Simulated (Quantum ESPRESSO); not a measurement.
## Energy-loss spectra of GaN at finite momentum

What would EELS show for GaN at finite q?

Program: Quantum ESPRESSO 7.5. Level of theory: DFT, PBE, plane waves with norm-conserving potentials (PseudoDojo), scalar-relativistic, Liouville-Lanczos linear response at finite momentum transfer. Results are calculated unless marked as measured.

### Step 1. The structure

Symmetry: F-43m, No. 216, cubic system. The conventional cell has a = 4.507 Å, b = 4.507 Å, c = 4.507 Å, α = 90.00°, β = 90.00°, γ = 90.00°. Ga has 4 N at 1.95 Å nearest. Nearest to N lie 4 Ga at 1.95 Å. Farther neighbours and most contacts between anions are not listed.

### Step 2. Ground state

First the ground state: is it a metal or has it a gap?

This step: DFT, PBE, plane waves with norm-conserving potentials (PseudoDojo), scalar-relativistic, ground state (Quantum ESPRESSO 7.5).

The input, scf.in:

```
&control
  calculation = 'scf'
  prefix = 'x'
  outdir = './tmp'
  pseudo_dir = './'
  verbosity = 'high'
/
&system
  ibrav = 0
  nat = 2
  ntyp = 2
  ecutwfc = 90
  occupations = 'smearing'
  smearing = 'fd'
  degauss = 0.003675
  nbnd = 13
/
&electrons
  conv_thr = 1e-09
  electron_maxstep = 100
/
ATOMIC_SPECIES
  Ga 1.0 Ga.upf
  N 1.0 N.upf
CELL_PARAMETERS angstrom
  0.000000000000 2.253500607500 2.253500607500
  2.253500607500 0.000000000000 2.253500607500
  2.253500607500 2.253500607500 0.000000000000
ATOMIC_POSITIONS crystal
  Ga 0.000000000000 0.000000000000 0.000000000000
  N 0.250000000000 0.250000000000 0.250000000000
K_POINTS automatic
  9 9 9 0 0 0
```

Started as:

```sh
$ mpirun -n 4 pw.x -nk 4 -in scf.in
```

Log:

```text
for quantum simulation of materials; please cite

     using ibrav=0 with symmetry is DISCOURAGED, use correct ibrav instead

     G-vector sticks info
     --------------------
     sticks:   dense  smooth     PW     G-vecs:    dense   smooth      PW
     Sum         913     913    265                17933    17933    2891

     Using Slab Decomposition

     bravais-lattice index     =            0
     lattice parameter (alat)  =       6.0224  a.u.
[...]
hartree contribution      =      43.67413982 Ry
     xc contribution           =     -48.13496533 Ry
     ewald contribution        =    -116.67431711 Ry

     convergence has been achieved in  11 iterations

     XML data file, charge density, pseudopotentials, collected wavefunctions

                                        0.00s GPU  (     329 calls)

=------------------------------------------------------------------------------=
   JOB DONE.
=------------------------------------------------------------------------------=
[key lines of the parts left out:]
!    total energy              =    -173.75981978 Ry
the Fermi energy is    11.4993 ev
```

Run time: 4.7 s. Hardware: 4 MPI ranks of Arm Neoverse V2, shared host; peak memory 0.06 GiB.

Numbers from this step:

* total energy: -173.8 Ry
* gap on the k-mesh: 1.759 eV
* direct gap on the mesh: 1.759 eV

There is a gap, 1.76 eV on this mesh (points off the mesh can give less).

### Step 3. Ground state with the final occupations

With the gap or the metal settled, the ground state is repeated with the fitting occupations, and the later steps take its density.

Edit scf.in of step 2 so:

```diff
@@ -12,6 +12,3 @@
   ecutwfc = 90
-  occupations = 'smearing'
-  smearing = 'fd'
-  degauss = 0.003675
-  nbnd = 13
+  occupations = 'fixed'
 /
```

Started as:

```sh
$ mpirun -n 4 pw.x -nk 4 -in scf.in
```

Log:

```text
[banner, memory and clock lines left out]

     using ibrav=0 with symmetry is DISCOURAGED, use correct ibrav instead

     G-vector sticks info

     bravais-lattice index     =            0
     lattice parameter (alat)  =       6.0224  a.u.
     unit-cell volume          =     154.4542 (a.u.)^3
     number of atoms/cell      =            2
     number of atomic types    =            2
     number of electrons       =        18.00
     number of Kohn-Sham states=            9
[...]
!    total energy              =    -173.75981978 Ry
     estimated scf accuracy    <          8.9E-10 Ry

     The total energy is the sum of the following terms:
     one-electron contribution =     -52.62470590 Ry
     hartree contribution      =      43.67415861 Ry
     xc contribution           =     -48.13495538 Ry
     ewald contribution        =    -116.67431711 Ry

     convergence has been achieved in  23 iterations

     XML data file, charge density, pseudopotentials, collected wavefunctions

                                        0.00s GPU  (     672 calls)
```

It took 6.5 s on 4 MPI ranks; peak memory 0.06 GiB; 26 s of CPU time.

### Step 4. Loss function, TDDFT

The inverse dielectric function at finite momentum is what electrons and inelastic X-rays measure.

This step: DFT, PBE, plane waves with norm-conserving potentials (PseudoDojo), scalar-relativistic, Liouville-Lanczos linear response at finite momentum transfer (Quantum ESPRESSO 7.5).

The input, eels.in:

```
&lr_input
  prefix = 'x'
  outdir = './tmp'
  restart = .false.
/
&lr_control
  calculator = 'lanczos'
  itermax = 300
  q1 = 0.15216
  q2 = 0.0
  q3 = 0.0
  approximation = 'TDDFT'
  pseudo_hermitian = .true.
/
```

The input, spectrum.in:

```
&lr_input
  prefix = 'x'
  outdir = './tmp'
  eels = .true.
  itermax0 = 300
  itermax = 20000
  extrapolation = 'osc'
  epsil = 0.02205
  units = 1
  start = 0.0
  end = 40
  increment = 0.08
/
```

Started as:

```sh
$ mpirun -n 4 turbo_eels.x -nk 4 -in eels.in
$ turbo_spectrum.x -in spectrum.in
```

Log:

```text
[banner, memory and clock lines left out]

     IMPORTANT: XC functional enforced from input :
     Exchange-correlation= PBE
                           (   1   4   3   4   0   0   0)
     Any further DFT definition will be discarded

     G-vector sticks info

     I. Timrov, N. Vast, R. Gebauer, and S. Baroni,
     Electron energy loss and inelastic x-ray scattering cross sections
     from time-dependent density-functional perturbation theory
     Phys. Rev. B 88, 064301 (2013); ibid. 91, 139901 (2015).

     I. Timrov, N. Vast, R. Gebauer, and S. Baroni,
     to time-dependent density-functional perturbation theory
     Comp. Phys. Commun. 196, 460 (2015).

     O. Motornyi, N. Vast, I. Timrov, O. Baseggio, S. Baroni, and A. Dal Corso
     Electron energy loss spectroscopy of bulk gold with ultrasoft
     pseudopotentials and the Liouville-Lanczos method
     Phys. Rev. B  102, 035156 (2020).

     Using the TDDFT approximation

     Transferred momentum: q = (   0.15216   0.00000   0.00000  ) in units 2*pi/a

     G-vector sticks info

     bravais-lattice index     =            0
     lattice parameter (alat)  =       6.0224  a.u.
     unit-cell volume          =     154.4542 (a.u.)^3
     number of atoms/cell      =            2
     number of atomic types    =            2
     number of electrons       =        18.00
     number of Kohn-Sham states=            9
     kinetic-energy cutoff     =      90.0000  Ry
     charge density cutoff     =     360.0000  Ry
     Exchange-correlation= PBE
                           (   1   4   3   4   0   0   0)

     celldm(1)=   6.022427  celldm(2)=   0.000000  celldm(3)=   0.000000
     celldm(4)=   0.000000  celldm(5)=   0.000000  celldm(6)=   0.000000

     crystal axes: (cart. coord. in units of alat)
               a(1) = (   0.000000   0.707107   0.707107 )
               a(2) = (   0.707107   0.000000   0.707107 )
               a(3) = (   0.707107   0.707107   0.000000 )

     reciprocal axes: (cart. coord. in units 2 pi/alat)
               b(1) = ( -0.707107  0.707107  0.707107 )
               b(2) = (  0.707107 -0.707107  0.707107 )
               b(3) = (  0.707107  0.707107 -0.707107 )

     ./Ga.upf
     Pseudo is Norm-conserving + core correction, Zval = 13.0
     Generated using ONCVPSP code by D. R. Hamann
     Using radial grid of 1902 points,  6 beta functions with:
                l(1) =   0
                l(2) =   0
                l(3) =   1
                l(4) =   1
                l(5) =   2
                l(6) =   2

     ./N.upf
     Pseudo is Norm-conserving + core correction, Zval =  5.0
     Generated using ONCVPSP code by D. R. Hamann
     Using radial grid of 1058 points,  4 beta functions with:
                l(1) =   0
                l(2) =   0
                l(3) =   1
                l(4) =   1

     atomic species   valence    mass     pseudopotential
     Ga               13.00     1.00000     Ga( 1.00)
     N                 5.00     1.00000     N ( 1.00)

     24 Sym. Ops. (no inversion) found

   Cartesian axes

     site n.     atom                  positions (alat units)
         1        Ga     tau(   1) = (   0.0000000   0.0000000   0.0000000  )
         2        N      tau(   2) = (   0.3535534   0.3535534   0.3535534  )

     number of k points=   450

     Number of k-points >= 100: set verbosity='high' to print them.

     Dense  grid:    17933 G-vectors     FFT dimensions: (  40,  40,  40)

     The potential is recalculated from file :

     Starting wfcs are   13 atomic wfcs

     Band Structure Calculation
     Davidson diagonalization with overlap

     ethr =  1.00E-11,  avg # of iterations = 12.1

     End of band structure calculation

     Number of k-points >= 100: set verbosity='high' to print the bands.

     highest occupied level (ev):    10.5898

     XML data file, pseudopotentials, collected wavefunctions

     bravais-lattice index     =            0
     lattice parameter (a_0)   =       6.0224  a.u.
     unit-cell volume          =     154.4542 (a.u.)^3
     number of atoms/cell      =            2
     number of atomic types    =            2
     kinetic-energy cut-off    =      90.0000  Ry
     charge density cut-off    =     360.0000  Ry
     Exchange-correlation= PBE
                           (   1   4   3   4   0   0   0)

     celldm(1)=    6.02243  celldm(2)=    0.00000  celldm(3)=    0.00000
     celldm(4)=    0.00000  celldm(5)=    0.00000  celldm(6)=    0.00000

     crystal axes: (cart. coord. in units of a_0)
               a(1) = (  0.0000  0.7071  0.7071 )
               a(2) = (  0.7071  0.0000  0.7071 )
               a(3) = (  0.7071  0.7071  0.0000 )

     reciprocal axes: (cart. coord. in units 2 pi/a_0)
               b(1) = ( -0.7071  0.7071  0.7071 )
               b(2) = (  0.7071 -0.7071  0.7071 )
               b(3) = (  0.7071  0.7071 -0.7071 )

     Atoms inside the unit cell:

   Cartesian axes

     site n.  atom      mass           positions (a_0 units)
        1     Ga      1.0000   tau( 1) = (    0.00000    0.00000    0.00000  )
        2     N       1.0000   tau( 2) = (    0.35355    0.35355    0.35355  )

      4 Sym.Ops. (no q -> -q+G )

                                    s                        frac. trans.

      isym =  1     identity

 cryst.   s( 1) = (     1          0          0      )
                  (     0          1          0      )
                  (     0          0          1      )

 cart.    s( 1) = (  1.0000000 -0.0000000  0.0000000 )
                  ( -0.0000000  1.0000000  0.0000000 )
                  ( -0.0000000  0.0000000  1.0000000 )

 cryst.   s( 2) = (    -1          0          0      )
                  (    -1          0          1      )
                  (    -1          1          0      )

 cart.    s( 2) = (  1.0000000  0.0000000 -0.0000000 )
                  ( -0.0000000 -1.0000000 -0.0000000 )
                  ( -0.0000000 -0.0000000 -1.0000000 )

 cryst.   s( 3) = (    -1          0          0      )
                  (    -1          1          0      )
                  (    -1          0          1      )

 cart.    s( 3) = (  1.0000000 -0.0000000  0.0000000 )
                  ( -0.0000000 -0.0000000 -1.0000000 )
                  ( -0.0000000 -1.0000000 -0.0000000 )

 cryst.   s( 4) = (     1          0          0      )
                  (     0          0          1      )
                  (     0          1          0      )

 cart.    s( 4) = (  1.0000000  0.0000000 -0.0000000 )
                  ( -0.0000000  0.0000000  1.0000000 )
                  ( -0.0000000  1.0000000  0.0000000 )

     G cutoff =  330.7393  (  17933 G-vectors)     FFT grid: ( 40, 40, 40)
     number of k points=   450
                       cart. coord. in units 2pi/a_0
        k(    1) = (   0.0000000   0.0000000   0.0000000), wk =   0.0027435
        k(    2) = (   0.1521600   0.0000000   0.0000000), wk =   0.0000000
        k(    3) = (   0.0785674   0.0785674  -0.0785674), wk =   0.0054870
        k(    4) = (   0.2307274   0.0785674  -0.0785674), wk =   0.0000000
        k(    5) = (   0.1571348   0.1571348  -0.1571348), wk =   0.0054870
        k(    6) = (   0.3092948   0.1571348  -0.1571348), wk =   0.0000000
        k(    7) = (   0.2357023   0.2357023  -0.2357023), wk =   0.0054870
        k(    8) = (   0.3878623   0.2357023  -0.2357023), wk =   0.0000000
        k(    9) = (   0.3142697   0.3142697  -0.3142697), wk =   0.0054870
        k(   10) = (   0.4664297   0.3142697  -0.3142697), wk =   0.0000000
        k(   11) = (   0.1571348   0.0000000  -0.0000000), wk =   0.0027435
        k(   12) = (   0.3092948   0.0000000  -0.0000000), wk =   0.0000000
        k(   13) = (   0.2357023   0.0785674  -0.0785674), wk =   0.0054870
        k(   14) = (   0.3878623   0.0785674  -0.0785674), wk =   0.0000000
        k(   15) = (   0.3142697   0.1571348  -0.1571348), wk =   0.0054870
        k(   16) = (   0.4664297   0.1571348  -0.1571348), wk =   0.0000000
[...]
k(  443) = (   0.3928371   0.7071068   0.0785674), wk =   0.0109739
        k(  444) = (   0.5449971   0.7071068   0.0785674), wk =   0.0000000
        k(  445) = (   0.7071068  -0.0785674  -0.3928371), wk =   0.0109739
        k(  446) = (   0.8592668  -0.0785674  -0.3928371), wk =   0.0000000
        k(  447) = (  -0.7071068   0.0785674  -0.3928371), wk =   0.0109739
        k(  448) = (  -0.5549468   0.0785674  -0.3928371), wk =   0.0000000
        k(  449) = (   0.0785674  -0.3928371  -0.7071068), wk =   0.0109739
        k(  450) = (   0.2307274  -0.3928371  -0.7071068), wk =   0.0000000

     ./Ga.upf
     Pseudo is Norm-conserving + core correction, Zval = 13.0
     Generated using ONCVPSP code by D. R. Hamann
     Using radial grid of 1902 points,  6 beta functions with:
                l(1) =   0
                l(2) =   0
                l(3) =   1
                l(4) =   1
                l(5) =   2
                l(6) =   2

     ./N.upf
     Pseudo is Norm-conserving + core correction, Zval =  5.0
     Generated using ONCVPSP code by D. R. Hamann
     Using radial grid of 1058 points,  4 beta functions with:
                l(1) =   0
                l(2) =   0
                l(3) =   1
                l(4) =   1

     LANCZOS LINEAR-RESPONSE SPECTRUM CALCULATION

     Using the pseudo-Hermitian Lanczos algorithm

     Number of Lanczos iterations =    300

     Lanczos iteration:      1
     alpha(00000001)=  0.000000
     beta (00000001)=  0.691503
     gamma(00000001)=  0.691503
     z1=       1  0.000000000000000E+00  0.000000000000000E+00

     Lanczos iteration:      2
     alpha(00000002)=  0.000000
     beta (00000002)= 19.273921
     gamma(00000002)= 19.273921
     z1=       1  0.358776648143573E-01  0.724135641107046E-18

     Lanczos iteration:      3
     alpha(00000003)=  0.000000
     beta (00000003)= 25.458647
     gamma(00000003)= 25.458647
     z1=       1  0.000000000000000E+00  0.000000000000000E+00

     Lanczos iteration:      4
     alpha(00000004)=  0.000000
     beta (00000004)= 32.734168
     gamma(00000004)= 32.734168
     z1=       1 -0.279034677749320E-01  0.687597800057724E-14

     Lanczos iteration:      5
     alpha(00000005)=  0.000000
     beta (00000005)= 44.472559
     gamma(00000005)= 44.472559
     z1=       1  0.000000000000000E+00  0.000000000000000E+00

     Lanczos iteration:      6
     alpha(00000006)=  0.000000
     beta (00000006)= 45.050198
     gamma(00000006)= 45.050198
     z1=       1  0.275456865614218E-01 -0.104852395096009E-13

     Lanczos iteration:      7
     alpha(00000007)=  0.000000
     beta (00000007)= 42.836924
     gamma(00000007)= 42.836924
     z1=       1  0.000000000000000E+00  0.000000000000000E+00

     Lanczos iteration:      8
     alpha(00000008)=  0.000000
     beta (00000008)= 48.060351
     gamma(00000008)= 48.060351
     z1=       1 -0.245518908683161E-01  0.124963413791722E-13

     Lanczos iteration:      9
     alpha(00000009)=  0.000000
     beta (00000009)= 50.239551
     gamma(00000009)= 50.239551
     z1=       1  0.000000000000000E+00  0.000000000000000E+00

     Lanczos iteration:     10
     alpha(00000010)=  0.000000
     beta (00000010)= 44.255396
     gamma(00000010)= 44.255396
     z1=       1  0.278717646740724E-01 -0.170890568675137E-13

[... 280 further cycles ...]
     Lanczos iteration:    291
     alpha(00000291)=  0.000000
     beta (00000291)= 44.835780
     gamma(00000291)= 44.835780
     z1=       1  0.000000000000000E+00  0.000000000000000E+00

     Lanczos iteration:    292
     alpha(00000292)=  0.000000
     beta (00000292)= 45.523693
     gamma(00000292)= 45.523693
     z1=       1 -0.359994957297558E-02 -0.236338175795664E-13

     Lanczos iteration:    293
     alpha(00000293)=  0.000000
     beta (00000293)= 45.011808
     gamma(00000293)= 45.011808
     z1=       1  0.000000000000000E+00  0.000000000000000E+00

     Lanczos iteration:    294
     alpha(00000294)=  0.000000
     beta (00000294)= 45.066459
     gamma(00000294)= 45.066459
     z1=       1  0.359558407041060E-02  0.234635283817845E-13

     Lanczos iteration:    295
     alpha(00000295)=  0.000000
     beta (00000295)= 45.106984
     gamma(00000295)= 45.106984
     z1=       1  0.000000000000000E+00  0.000000000000000E+00

     Lanczos iteration:    296
     alpha(00000296)=  0.000000
     beta (00000296)= 45.160391
     gamma(00000296)= 45.160391
     z1=       1 -0.359133198184212E-02 -0.232869262474468E-13

     Lanczos iteration:    297
     alpha(00000297)=  0.000000
     beta (00000297)= 44.943717
     gamma(00000297)= 44.943717
     z1=       1  0.000000000000000E+00  0.000000000000000E+00

     Lanczos iteration:    298
     alpha(00000298)=  0.000000
     beta (00000298)= 45.419270
     gamma(00000298)= 45.419270
     z1=       1  0.355372973001844E-02  0.228953556214253E-13

     Lanczos iteration:    299
     alpha(00000299)=  0.000000
     beta (00000299)= 44.987088
     gamma(00000299)= 44.987088
     z1=       1  0.000000000000000E+00  0.000000000000000E+00

     Lanczos iteration:    300
     alpha(00000300)=  0.000000
     beta (00000300)= 45.096154
     gamma(00000300)= 45.096154
     z1=       1 -0.354513505632320E-02 -0.226793787370179E-13
     End of Lanczos iterations

     Finished linear response calculation...

                                        0.00s GPU  (     150 calls)
                                        0.00s GPU  (    8550 calls)

     US routines

     EELS routines
                                        0.00s GPU  (     150 calls)
```

It took 4.6 min on 4 MPI ranks; peak memory 0.25 GiB.

Numbers from this step:

```
f-sum rule violated by                                    : 70.21 %
centre of weight of the strongest loss peak in the window : 19.49 eV
```

(Part 1 of 2 ends here.)

[Machine, clock, banner and «Message from routine» lines are left out of the logs.]

[Logs are printed without paths, hosts, clocks, repeated set-up lines and the standing remarks that a program may print on its own settings, such as how far it seeks lower states.]

[Hosts, paths, dates, database ids (printed as entryN), source tags and the programs' standing remarks are cut or masked in the printed files.]
